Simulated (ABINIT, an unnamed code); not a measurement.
# Quasiparticle gap of BP (F-43m) in ABINIT, part 2 of 3

Wanted: ground state, empty states, screening and self-energy for BP (F-43m).

ABINIT 10.8.3.22 (patched build); PBE and many-body steps on it, plane waves. Known limits of the many-body steps: not at the basis limit.

So far. Step 2 (Ground state): The gap is indirect, with the least direct gap 2.13 eV higher.

## Step 3: Bands along the symmetry lines

Level of this step: DFT, PBE, plane waves, norm-conserving pseudopotentials (ABINIT).

The cheap functional maps the bands first; the places of the edges decide which points the dearer methods must see.

File run.abi:

```
acell 3*1.0 Angstrom
rprim 
  0.000000000000 2.269000000000 2.269000000000
  2.269000000000 0.000000000000 2.269000000000
  2.269000000000 2.269000000000 0.000000000000
ntypat 2
znucl 5 15
natom 2
typat 1 2
xred 
  0.000000000000 0.000000000000 0.000000000000
  0.250000000000 0.250000000000 0.250000000000
pp_dirpath "pseudos"
pseudos "B.upf, P.upf"
ecut 34
iscf -2
irdden 1
kptopt 0
nkpt 50
kpt 
  0.00000000 0.00000000 0.00000000
  -0.06250000 -0.06250000 0.00000000
  -0.12500000 -0.12500000 0.00000000
  -0.18750000 -0.18750000 0.00000000
  -0.25000000 -0.25000000 0.00000000
  -0.31250000 -0.31250000 0.00000000
  -0.37500000 -0.37500000 0.00000000
  -0.43750000 -0.43750000 0.00000000
  -0.50000000 -0.50000000 0.00000000
  -0.48437500 -0.48437500 0.03125000
  -0.46875000 -0.46875000 0.06250000
  -0.45312500 -0.45312500 0.09375000
  -0.43750000 -0.43750000 0.12500000
  -0.42187500 -0.42187500 0.15625000
  -0.40625000 -0.40625000 0.18750000
  -0.39062500 -0.39062500 0.21875000
  -0.37500000 -0.37500000 0.25000000
  -0.37500000 0.00000000 0.37500000
  -0.32812500 0.00000000 0.32812500
  -0.28125000 0.00000000 0.28125000
  -0.23437500 0.00000000 0.23437500
  -0.18750000 0.00000000 0.18750000
  -0.14062500 0.00000000 0.14062500
  -0.09375000 0.00000000 0.09375000
  -0.04687500 0.00000000 0.04687500
  0.00000000 0.00000000 0.00000000
  0.00000000 0.00000000 0.06250000
  0.00000000 0.00000000 0.12500000
  0.00000000 0.00000000 0.18750000
  0.00000000 0.00000000 0.25000000
  0.00000000 0.00000000 0.31250000
  0.00000000 0.00000000 0.37500000
  0.00000000 0.00000000 0.43750000
  0.00000000 0.00000000 0.50000000
  -0.06250000 -0.03125000 0.46875000
  -0.12500000 -0.06250000 0.43750000
  -0.18750000 -0.09375000 0.40625000
  -0.25000000 -0.12500000 0.37500000
  -0.31250000 -0.15625000 0.34375000
  -0.37500000 -0.18750000 0.31250000
  -0.43750000 -0.21875000 0.28125000
  -0.50000000 -0.25000000 0.25000000
  -0.50000000 -0.28125000 0.21875000
  -0.50000000 -0.31250000 0.18750000
  -0.50000000 -0.34375000 0.15625000
  -0.50000000 -0.37500000 0.12500000
  -0.50000000 -0.40625000 0.09375000
  -0.50000000 -0.43750000 0.06250000
  -0.50000000 -0.46875000 0.03125000
  -0.50000000 -0.50000000 0.00000000
istwfk *1
nband 11
nbdbuf 2
tolwfr 1e-08
nstep 40
prtwf 0
prtvol 0
indata_prefix "in"
outdata_prefix "out"
tmpdata_prefix "tmp"
```

Run with:

```sh
> abinit run.abi > log
```

Numbers of over 12 decimals in the logs are rounded to 6 here.

What it wrote:

```text
.Version 10.8.3.22 of ABINIT. v10.8.2 released Aug 2026.

 Symmetries : space group F-4 3 m (#216); Bravais cF (face-center cubic)
[... echo of the input left out ...]
== DATASET  1 ==================================================================
-   mpi_nproc: 1, omp_nthreads: -1 (-1 if OMP is not activated)

--- !DatasetInfo
iteration_state: {dtset: 1, }
dimensions: {natom: 2, nkpt: 50, mband: 11, nsppol: 1, nspinor: 1, nspden: 1, mpw: 1524, }
cutoff_energies: {ecut:  34.0, pawecutdg:  -1.0, }
electrons: {nelect:   8.00000000E+00, charge:   0.00000000E+00, occopt:   1.00000000E+00, tsmear:   1.00000000E-02, }

 Real(R)+Recip(G) space primitive vectors, cartesian coordinates (Bohr,Bohr^-1):
 R(1)=  0.0000000  4.2877886  4.2877886  G(1)= -0.1166102  0.1166102  0.1166102
 R(2)=  4.2877886  0.0000000  4.2877886  G(2)=  0.1166102 -0.1166102  0.1166102
 R(3)=  4.2877886  4.2877886  0.0000000  G(3)=  0.1166102  0.1166102 -0.1166102
 Unit cell volume ucvol=  1.5766311E+02 bohr^3
 Angles (23,13,12)=  6.00000000E+01  6.00000000E+01  6.00000000E+01 degrees

 getcut: wavevector=  0.0000  0.0000  0.0000  ngfft=  32  32  32
         ecut(hartree)=     34.000   => boxcut(ratio)=   2.01047

--- Pseudopotential description ------------------------------------------------
- B Generated using ONCVPSP code by D. R. Hamann
-  5.00000   3.00000  171031                  znucl, zion, pspdat
12 -101130 1 -1 1534                          pspcod,pspxc,lmax,lloc,mmax
     nproj     2     2     0
  pspatm : epsatm=    3.38844616
         --- l  ekb(1:nproj) -->
             0    8.382104    1.234201
             1   -3.719492   -0.867526
 pspatm: atomic psp has been read  and splines computed

- P Generated using ONCVPSP code by D. R. Hamann
- 15.00000   5.00000  171031                  znucl, zion, pspdat
12 -101130 2 -1 1298                          pspcod,pspxc,lmax,lloc,mmax
     nproj     2     2     2
  pspatm : epsatm=    8.05910421
         --- l  ekb(1:nproj) -->
             0    6.598722    1.052341
[...]
pspatm: atomic psp has been read  and splines computed

--------------------------------------------------------------------------------

================================================================================
 prteigrs : about to open file out_EIG
 Non-SCF case, kpt    1 (  0.00000  0.00000  0.00000), residuals and eigenvalues=
  2.07E-09  2.03E-09  2.54E-09  7.57E-09  9.91E-10  7.95E-09  8.75E-09  2.09E-09
[...]
-3.0111E-01  2.6701E-01  2.6701E-01  2.6701E-01  3.9220E-01  3.9220E-01
  3.9220E-01  5.3740E-01  6.9047E-01  7.0970E-01  7.0970E-01
 Non-SCF case, kpt    2 ( -0.06250 -0.06250  0.00000), residuals and eigenvalues=
  4.40E-09  2.39E-09  4.87E-09  9.99E-09  1.46E-09  4.38E-09  3.97E-09  3.31E-09
[...]
-2.9765E-01  2.5282E-01  2.5282E-01  2.5505E-01  3.8534E-01  4.1020E-01
[...]
3.54E-09  2.57E-09  3.37E-09  7.93E-09  3.89E-09  3.70E-09  8.59E-09  5.77E-09
[...]
-2.8732E-01  2.2366E-01  2.2386E-01  2.2386E-01  3.6930E-01  4.5040E-01
  4.5040E-01  5.4631E-01  6.4728E-01  7.2434E-01  7.3398E-01
[...]
Non-SCF case, kpt   49 ( -0.50000 -0.46875  0.03125), residuals and eigenvalues=
[...]
-1.2244E-01 -4.7675E-02  1.1332E-01  1.1345E-01  3.2073E-01  3.3283E-01
  7.0552E-01  7.0931E-01  8.1682E-01  8.6372E-01  9.1210E-01
 Non-SCF case, kpt   50 ( -0.50000 -0.50000  0.00000), residuals and eigenvalues=
[...]
-1.2278E-01 -4.8232E-02  1.1583E-01  1.1583E-01  3.1652E-01  3.2827E-01
  7.1044E-01  7.1044E-01  8.2597E-01  8.7270E-01  9.2368E-01

--- !ResultsGS
iteration_state: {dtset: 1, }
comment   : Summary of ground state results
lattice_vectors:
- [  0.0000000,   4.2877886,   4.2877886, ]
- [  4.2877886,   0.0000000,   4.2877886, ]
- [  4.2877886,   4.2877886,   0.0000000, ]
lattice_lengths: [   6.06385,    6.06385,    6.06385, ]
lattice_angles: [ 60.000,  60.000,  60.000, ] # degrees, (23, 13, 12)
lattice_volume:   1.5766311E+02
convergence: {deltae:  0.000E+00, res2:  0.000E+00, residm:  9.993E-09, diffor:  0.000E+00, }
etotal    :  -9.89670974E+00
entropy   :   0.00000000E+00
fermie    :   2.67006735E-01
cartesian_stress_tensor: null
pressure_GPa: null
xred      :
- [  0.0000E+00,   0.0000E+00,   0.0000E+00,  B]
- [  2.5000E-01,   2.5000E-01,   2.5000E-01,  P]
cartesian_forces: null
force_length_stats: {min: null, max: null, mean: null, }

 Integrated electronic density in atomic spheres:
 ------------------------------------------------
 Atom  Sphere_radius  Integrated_density
[...]
================================================================================

 ----iterations are completed or convergence reached----

 Mean square residual over all n,k,spin=   47.323E-10; max=  99.929E-10
 reduced coordinates (array xred) for    2 atoms
[...]
cartesian coordinates (angstrom) at end:
    1      0.000000     0.000000     0.000000
    2      1.134500     1.134500     1.134500
 length scales=  1.889726125908  1.889726125908  1.889726125908 bohr
              =  1.000000000000  1.000000000000  1.000000000000 angstroms
 prteigrs : about to open file out_EIG
 Eigenvalues (hartree) for nkpt=  50  k points:
 kpt#   1, nband= 11, wtk=  1.00000, kpt=  0.0000  0.0000  0.0000 (reduced coord)
[...]
kpt#   2, nband= 11, wtk=  1.00000, kpt= -0.0625 -0.0625  0.0000 (reduced coord)
[...]
kpt#   3, nband= 11, wtk=  1.00000, kpt= -0.1250 -0.1250  0.0000 (reduced coord)
[...]
kpt#  49, nband= 11, wtk=  1.00000, kpt= -0.5000 -0.4687  0.0313 (reduced coord)
  -0.12244   -0.04767    0.11332    0.11345    0.32073    0.33283    0.70552    0.70931
   0.81682    0.86372    0.91210
 kpt#  50, nband= 11, wtk=  1.00000, kpt= -0.5000 -0.5000  0.0000 (reduced coord)
  -0.12278   -0.04823    0.11583    0.11583    0.31652    0.32827    0.71044    0.71044
   0.82597    0.87270    0.92368

== END DATASET(S) ==============================================================
================================================================================

 -outvars: echo values of variables after computation  --------
            nband          11
             nkpt          50
          spgroup         216
 [... the other variables as echoed above ...]

 Calculation completed.
```

This step gave:

* gap: 1.260 eV
* k of the valence top: 0, 0, 0
* k of the conduction bottom: -0.4375, -0.4375, 0
* least direct gap: 3.407 eV

The gap is 1.260 eV, −0.020 eV from the run before at this level.

The electronic bands at the labelled points (eV, zero at the top of the highest filled band; v1 is the highest filled band, c1 the lowest empty one):

```tsv
point	v4	v3	v2	v1	c1	c2	c3	c4
Γ	-15.46	0.00	0.00	0.00	3.41	3.41	3.41	7.36
halfway	-13.98	-3.69	-2.73	-2.73	1.82	4.96	7.71	7.71
X	-10.61	-8.58	-4.11	-4.11	1.35	1.67	12.07	12.07
halfway	-10.55	-8.46	-5.05	-3.96	1.65	3.01	11.32	11.62
U	-10.61	-8.16	-6.22	-3.50	2.16	6.00	9.71	10.59
jump to K	-10.61	-8.16	-6.22	-3.50	2.16	6.00	9.71	10.59
halfway	-13.81	-4.91	-3.87	-1.08	4.56	5.09	6.13	8.30
Γ	-15.46	0.00	0.00	0.00	3.41	3.41	3.41	7.36
halfway	-14.35	-4.84	-1.12	-1.12	4.00	4.76	4.76	9.60
L	-12.14	-9.03	-1.76	-1.76	3.78	4.72	4.72	10.13
halfway	-11.48	-8.44	-4.52	-3.11	4.19	5.20	8.29	9.77
W	-10.33	-8.05	-5.67	-5.47	5.33	6.77	7.23	7.45
halfway	-10.48	-8.36	-4.93	-4.86	2.90	3.37	10.21	10.99
X	-10.61	-8.58	-4.11	-4.11	1.35	1.67	12.07	12.07
```

The electronic bands as a text plot (rows in eV, shown from -8.0 to 7.3 only):

```
    6.9 |                   ++++                     +    +
    6.3 |    +            +   +++                       ++
    5.7 |                                           +  +   +
    5.0 |  ++ ++         +      +++         +++++ +++++ +++++
    4.4 |                       +++++      +     +++ +++    +
    3.8 | +     ++      +     ++   +++  +++++++++++++
    3.1 |++            +    ++        ++                     +
    2.5 |  +++    +        +                                  +
    1.9 |     ++   ++++++++                                    ++
    1.2 |       +++++++                                         +
    0.6 |
   -0.1 |**                        ******
   -0.7 | *                      **  *  ****
   -1.3 |  **                   *  **       ****
   -2.0 |    *                **   **    **     *****
   -2.6 |    ***            **   **                 **
   -3.2 |       **        **     **        *          *
   -3.9 |     **  ********      *                    * *        *
   -4.5 |             *                               * *     **
   -5.1 |       **     **     ***           *          * * ***
   -5.8 |                *  **                          ****
   -6.4 |         *       **  **             **
   -7.0 |                   **
   -7.7 |          **      *                   *
         Γ           X  U|K            Γ         L        W     X
```

## Step 4: Empty states on the mesh, 6×6×6 mesh, 24 bands

The sums over transitions need many empty states on a uniform mesh; this step solves for them.

File run.abi:

```
acell 3*1.0 Angstrom
rprim 
  0.000000000000 2.269000000000 2.269000000000
  2.269000000000 0.000000000000 2.269000000000
  2.269000000000 2.269000000000 0.000000000000
ntypat 2
znucl 5 15
natom 2
typat 1 2
xred 
  0.000000000000 0.000000000000 0.000000000000
  0.250000000000 0.250000000000 0.250000000000
pp_dirpath "pseudos"
pseudos "B.upf, P.upf"
ecut 34
ngkpt 6 6 6
nshiftk 1
shiftk 0 0 0
kptopt 1
chksymbreak 0
iscf -2
irdden 1
istwfk *1
nband 24
nbdbuf 4
tolwfr 1e-09
nstep 60
prtvol 0
indata_prefix "in"
outdata_prefix "out"
tmpdata_prefix "tmp"
```

Run with:

```sh
> abinit run.abi > log
```

What it wrote:

```text
.Version 10.8.3.22 of ABINIT. v10.8.2 released Aug 2026.

 Symmetries : space group F-4 3 m (#216); Bravais cF (face-center cubic)
[... echo of the input left out ...]
== DATASET  1 ==================================================================
-   mpi_nproc: 1, omp_nthreads: -1 (-1 if OMP is not activated)

--- !DatasetInfo
iteration_state: {dtset: 1, }
dimensions: {natom: 2, nkpt: 16, mband: 24, nsppol: 1, nspinor: 1, nspden: 1, mpw: 1524, }
cutoff_energies: {ecut:  34.0, pawecutdg:  -1.0, }
electrons: {nelect:   8.00000000E+00, charge:   0.00000000E+00, occopt:   1.00000000E+00, tsmear:   1.00000000E-02, }

 Real(R)+Recip(G) space primitive vectors, cartesian coordinates (Bohr,Bohr^-1):
 R(1)=  0.0000000  4.2877886  4.2877886  G(1)= -0.1166102  0.1166102  0.1166102
 R(2)=  4.2877886  0.0000000  4.2877886  G(2)=  0.1166102 -0.1166102  0.1166102
 R(3)=  4.2877886  4.2877886  0.0000000  G(3)=  0.1166102  0.1166102 -0.1166102
 Unit cell volume ucvol=  1.5766311E+02 bohr^3
 Angles (23,13,12)=  6.00000000E+01  6.00000000E+01  6.00000000E+01 degrees

 getcut: wavevector=  0.0000  0.0000  0.0000  ngfft=  32  32  32
         ecut(hartree)=     34.000   => boxcut(ratio)=   2.01047

--- Pseudopotential description ------------------------------------------------
- B Generated using ONCVPSP code by D. R. Hamann
-  5.00000   3.00000  171031                  znucl, zion, pspdat
12 -101130 1 -1 1534                          pspcod,pspxc,lmax,lloc,mmax
     nproj     2     2     0
  pspatm : epsatm=    3.38844616
         --- l  ekb(1:nproj) -->
             0    8.382104    1.234201
             1   -3.719492   -0.867526
 pspatm: atomic psp has been read  and splines computed

- P Generated using ONCVPSP code by D. R. Hamann
- 15.00000   5.00000  171031                  znucl, zion, pspdat
12 -101130 2 -1 1298                          pspcod,pspxc,lmax,lloc,mmax
     nproj     2     2     2
  pspatm : epsatm=    8.05910421
         --- l  ekb(1:nproj) -->
             0    6.598722    1.052341
[...]
pspatm: atomic psp has been read  and splines computed

--------------------------------------------------------------------------------

================================================================================
 prteigrs : about to open file out_EIG
 Non-SCF case, kpt    1 (  0.00000  0.00000  0.00000), residuals and eigenvalues=
  5.81E-10  2.04E-10  2.42E-10  6.31E-10  1.18E-10  2.21E-10  5.39E-10  2.34E-10
  6.81E-10  4.09E-10  7.37E-10  3.50E-10  8.40E-10  7.34E-10  6.80E-10  2.40E-10
  5.68E-10  7.29E-10  7.93E-10  9.04E-10  9.66E-10  1.33E-09  9.59E-09  1.44E-10
 -3.0111E-01  2.6701E-01  2.6701E-01  2.6701E-01  3.9220E-01  3.9220E-01
  3.9220E-01  5.3740E-01  6.9047E-01  7.0970E-01  7.0970E-01  8.4388E-01
  8.4388E-01  8.4388E-01  1.0582E+00  1.3818E+00  1.3818E+00  1.3818E+00
  1.6140E+00  1.6140E+00  1.6140E+00  1.6473E+00  1.6473E+00  1.8483E+00
 prteigrs : prtvol=0 or 1, do not print more k-points.

--- !ResultsGS
iteration_state: {dtset: 1, }
comment   : Summary of ground state results
lattice_vectors:
- [  0.0000000,   4.2877886,   4.2877886, ]
- [  4.2877886,   0.0000000,   4.2877886, ]
- [  4.2877886,   4.2877886,   0.0000000, ]
lattice_lengths: [   6.06385,    6.06385,    6.06385, ]
lattice_angles: [ 60.000,  60.000,  60.000, ] # degrees, (23, 13, 12)
lattice_volume:   1.5766311E+02
convergence: {deltae:  0.000E+00, res2:  0.000E+00, residm:  9.912E-10, diffor:  0.000E+00, }
etotal    :  -9.89670974E+00
entropy   :   0.00000000E+00
fermie    :   2.67006735E-01
cartesian_stress_tensor: null
pressure_GPa: null
xred      :
- [  0.0000E+00,   0.0000E+00,   0.0000E+00,  B]
- [  2.5000E-01,   2.5000E-01,   2.5000E-01,  P]
cartesian_forces: null
force_length_stats: {min: null, max: null, mean: null, }

 Integrated electronic density in atomic spheres:
 ------------------------------------------------
 Atom  Sphere_radius  Integrated_density
[...]
================================================================================

 ----iterations are completed or convergence reached----

 Mean square residual over all n,k,spin=   48.291E-11; max=  99.121E-11
 reduced coordinates (array xred) for    2 atoms
       0.000000000000      0.000000000000      0.000000000000
       0.250000000000      0.250000000000      0.250000000000

 cartesian coordinates (angstrom) at end:
    1      0.000000     0.000000     0.000000
    2      1.134500     1.134500     1.134500
 length scales=  1.889726125908  1.889726125908  1.889726125908 bohr
              =  1.000000000000  1.000000000000  1.000000000000 angstroms
 prteigrs : about to open file out_EIG
 Eigenvalues (hartree) for nkpt=  16  k points:
 kpt#   1, nband= 24, wtk=  0.00463, kpt=  0.0000  0.0000  0.0000 (reduced coord)
  -0.30111    0.26701    0.26701    0.26701    0.39220    0.39220    0.39220    0.53740
   0.69047    0.70970    0.70970    0.84388    0.84388    0.84388    1.05819    1.38180
   1.38180    1.38180    1.61399    1.61399    1.61399    1.64730    1.64730    1.84832
 prteigrs : prtvol=0 or 1, do not print more k-points.

== END DATASET(S) ==============================================================
================================================================================

 -outvars: echo values of variables after computation  --------
            nband          24
             nkpt          16
          spgroup         216
 [... the other variables as echoed above ...]

 Calculation completed.
```

This step gave:

| Item | Value |
| --- | --- |
| gap | 1.347 eV |
| k of the valence top | 0, 0, 0 |
| k of the conduction bottom | 0.5, 0.5, 0 |
| least direct gap | 3.407 eV |
| k points computed | 16 |
| lowest point of the top converged band, above the valence top | 30.59 eV |

On this mesh the gap is 1.347 eV. The earlier step found 1.280 eV, so this mesh misses an edge.

## Step 5: Screening, 6×6×6 mesh, 20 bands, screening to 98 eV

The RPA dielectric matrix is built and inverted for each q.

This step: RPA screening on PBE, plane waves, norm-conserving pseudopotentials.

Changes to run.abi since step 4:

```diff
@@ -20,10 +20,11 @@
 chksymbreak 0
-iscf -2
-irdden 1
 istwfk *1
-nband 24
-nbdbuf 4
-tolwfr 1e-09
-nstep 60
-prtvol 0
+occopt 1
+irdwfk 1
+optdriver 3
+nband 20
+ecuteps 3.6
+inclvkb 2
+awtr 1
+symchi 1
 indata_prefix "in"
```

Run with:

```sh
> abinit run.abi > log
```

What it wrote:

```text
.Version 10.8.3.22 of ABINIT. v10.8.2 released Aug 2026.

 Symmetries : space group F-4 3 m (#216); Bravais cF (face-center cubic)
[... echo of the input left out ...]
== DATASET  1 ==================================================================
-   mpi_nproc: 1, omp_nthreads: -1 (-1 if OMP is not activated)

--- !DatasetInfo
iteration_state: {dtset: 1, }
dimensions: {natom: 2, nkpt: 16, mband: 20, nsppol: 1, nspinor: 1, nspden: 1, mpw: 1524, }
cutoff_energies: {ecut:  34.0, pawecutdg:  -1.0, }
electrons: {nelect:   8.00000000E+00, charge:   0.00000000E+00, occopt:   1.00000000E+00, tsmear:   1.00000000E-02, }

 SCREENING: Calculation of the susceptibility and dielectric matrices

 Based on a program developped by R.W. Godby, V. Olevano, G. Onida, and L. Reining.
 Incorporated in ABINIT by V. Olevano, G.-M. Rignanese, and M. Torrent.
.Using double precision arithmetic ; gwpc =  8

[... cell and pseudopotentials left out ...]
--------------------------------------------------------------------------------

 ==== K-mesh for the wavefunctions ====
 Number of points in the irreducible wedge :    16
[... list of points left out ...]
 Together with 24 symmetry operations and time-reversal symmetry
 yields   216 points in the full Brillouin Zone.

 ==== Q-mesh for the screening function ====
 Number of points in the irreducible wedge :    16
[... list of points left out ...]
 Together with 24 symmetry operations and time-reversal symmetry
 yields   216 points in the full Brillouin Zone.

 setmesh: FFT mesh size selected  =    24x   24x   24
          total number of points  =        13824

 vcoul_init : cutoff-mode = AUXILIARY_FUNCTION
 q-points for optical limit:   1
     1)      0.000010    0.000020    0.000030

- screening: taking advantage of time-reversal symmetry
- Maximum band index for partially occupied states nbvw = 4
- Remaining bands to be divided among processors   nbcw = 16
- Number of bands treated by each node ~16

 Number of electrons calculated from density =    8.0000; Expected =    8.0000
 average of density, n =  0.050741
 r_s =    1.6757
 omega_plasma =   21.7288 [eV]

 calculating chi0 at frequencies [eV] :
  1    0.000000E+00    0.000000E+00
  2    0.000000E+00    2.172879E+01

--------------------------------------------------------------------------------
  q-point number  1        q = ( 0.000000, 0.000000, 0.000000) [r.l.u.]
--------------------------------------------------------------------------------
[... chi0 elements left out ...]
 For q-point:  0.000010 0.000020 0.000030
  dielectric constant =   9.7129
  dielectric constant without local fields =  10.6409

  Average fulfillment of the sum rule on Im[epsilon] for q-point    1 :     43.51  [%]
[... wings left out ...]
  q-point number  2        q = ( 0.166667, 0.000000, 0.000000) [r.l.u.]
--------------------------------------------------------------------------------
[... chi0 elements left out ...]
  Average fulfillment of the sum rule on Im[epsilon] for q-point    2 :     82.02  [%]

 [... 14 further q-points ...]
```

This step gave:

```yaml
eps_infinity_with_local_fields_on_this_mesh_along_the_program_s_q_direction: 9.713
the_same_without_local_fields: 10.64
plasma_frequency: 21.73 eV
plane_waves_in_the_screening_matrix: 59
```

Local fields lower ε∞ by 9 %.

(Continued in part 3 of 3.)

[Paths, hosts, dates, memory and timing lines, banners, echoed tables and standing remarks are left out of the program output.]

[Logs are printed without paths, hosts, clocks, repeated set-up lines and the standing remarks that a program may print on its own settings, such as how far it seeks lower states.]

[Runs of the session that timed out or met a known fault of the program may be left out.]

[Hosts, paths, dates, database ids (printed as entryN), source tags and the programs' standing remarks are cut or masked in the printed files.]

[G0W0 gaps are taken among the corrected bands and points alone; a level outside them can change the order at an edge.]

[Where the unnamed code stands beside ABINIT at settings called matched, ABINIT's density can come from a denser mesh and the files from another edition; pairs whose starting gaps differed by over 0.03 eV were left out, so agreement reads better than it is.]
